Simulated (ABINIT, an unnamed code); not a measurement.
Planning a run of ABINIT 10.8.3 on SrTaNO2 (Pmm2). The input:

```
acell 3*1.0 Angstrom
rprim 
  4.055456000000 0.000000000000 0.000000000000
  0.000000000000 4.097852000000 0.000000000000
  0.000000000000 0.000000000000 4.075672000000
ntypat 4
znucl 38 73 7 8
natom 5
typat 1 2 3 4 4
xred 
  0.000000000000 0.000000000000 0.004458000000
  0.500000000000 0.500000000000 0.511321000000
  0.500000000000 0.000000000000 0.481143000000
  0.000000000000 0.500000000000 0.504843000000
  0.500000000000 0.500000000000 0.998236000000
pp_dirpath "pseudos"
pseudos "Sr.upf, Ta.upf, N.upf, O.upf"
ecut 36
ngkpt 6 6 6
nshiftk 1
shiftk 0 0 0
kptopt 1
chksymbreak 0
nband 26
occopt 1
tolvrs 1e-10
nstep 60
prtwf 0
optforces 0
optstress 0
indata_prefix "in"
outdata_prefix "out"
tmpdata_prefix "tmp"
```

```sh
OMP_NUM_THREADS=1 mpirun -n 4 abinit run.abi > log
```

How long will it take on 4 MPI ranks of Arm Neoverse V2, shared host, and how much memory?

It took 1.8 min; on shared hardware allow 55 s to 3.6 min. Peak host memory was 0.44 GiB.

[Paths, hosts, dates, memory and timing lines, banners, echoed tables and standing remarks are left out of the program output.]

[Logs are printed without paths, hosts, clocks, repeated set-up lines and the standing remarks that a program may print on its own settings, such as how far it seeks lower states.]

[Runs of the session that timed out or met a known fault of the program may be left out.]

[Hosts, paths, dates, database ids (printed as entryN), source tags and the programs' standing remarks are cut or masked in the printed files.]

[G0W0 gaps are taken among the corrected bands and points alone; a level outside them can change the order at an edge.]

[Where the unnamed code stands beside ABINIT at settings called matched, ABINIT's density can come from a denser mesh and the files from another edition; pairs whose starting gaps differed by over 0.03 eV were left out, so agreement reads better than it is.]
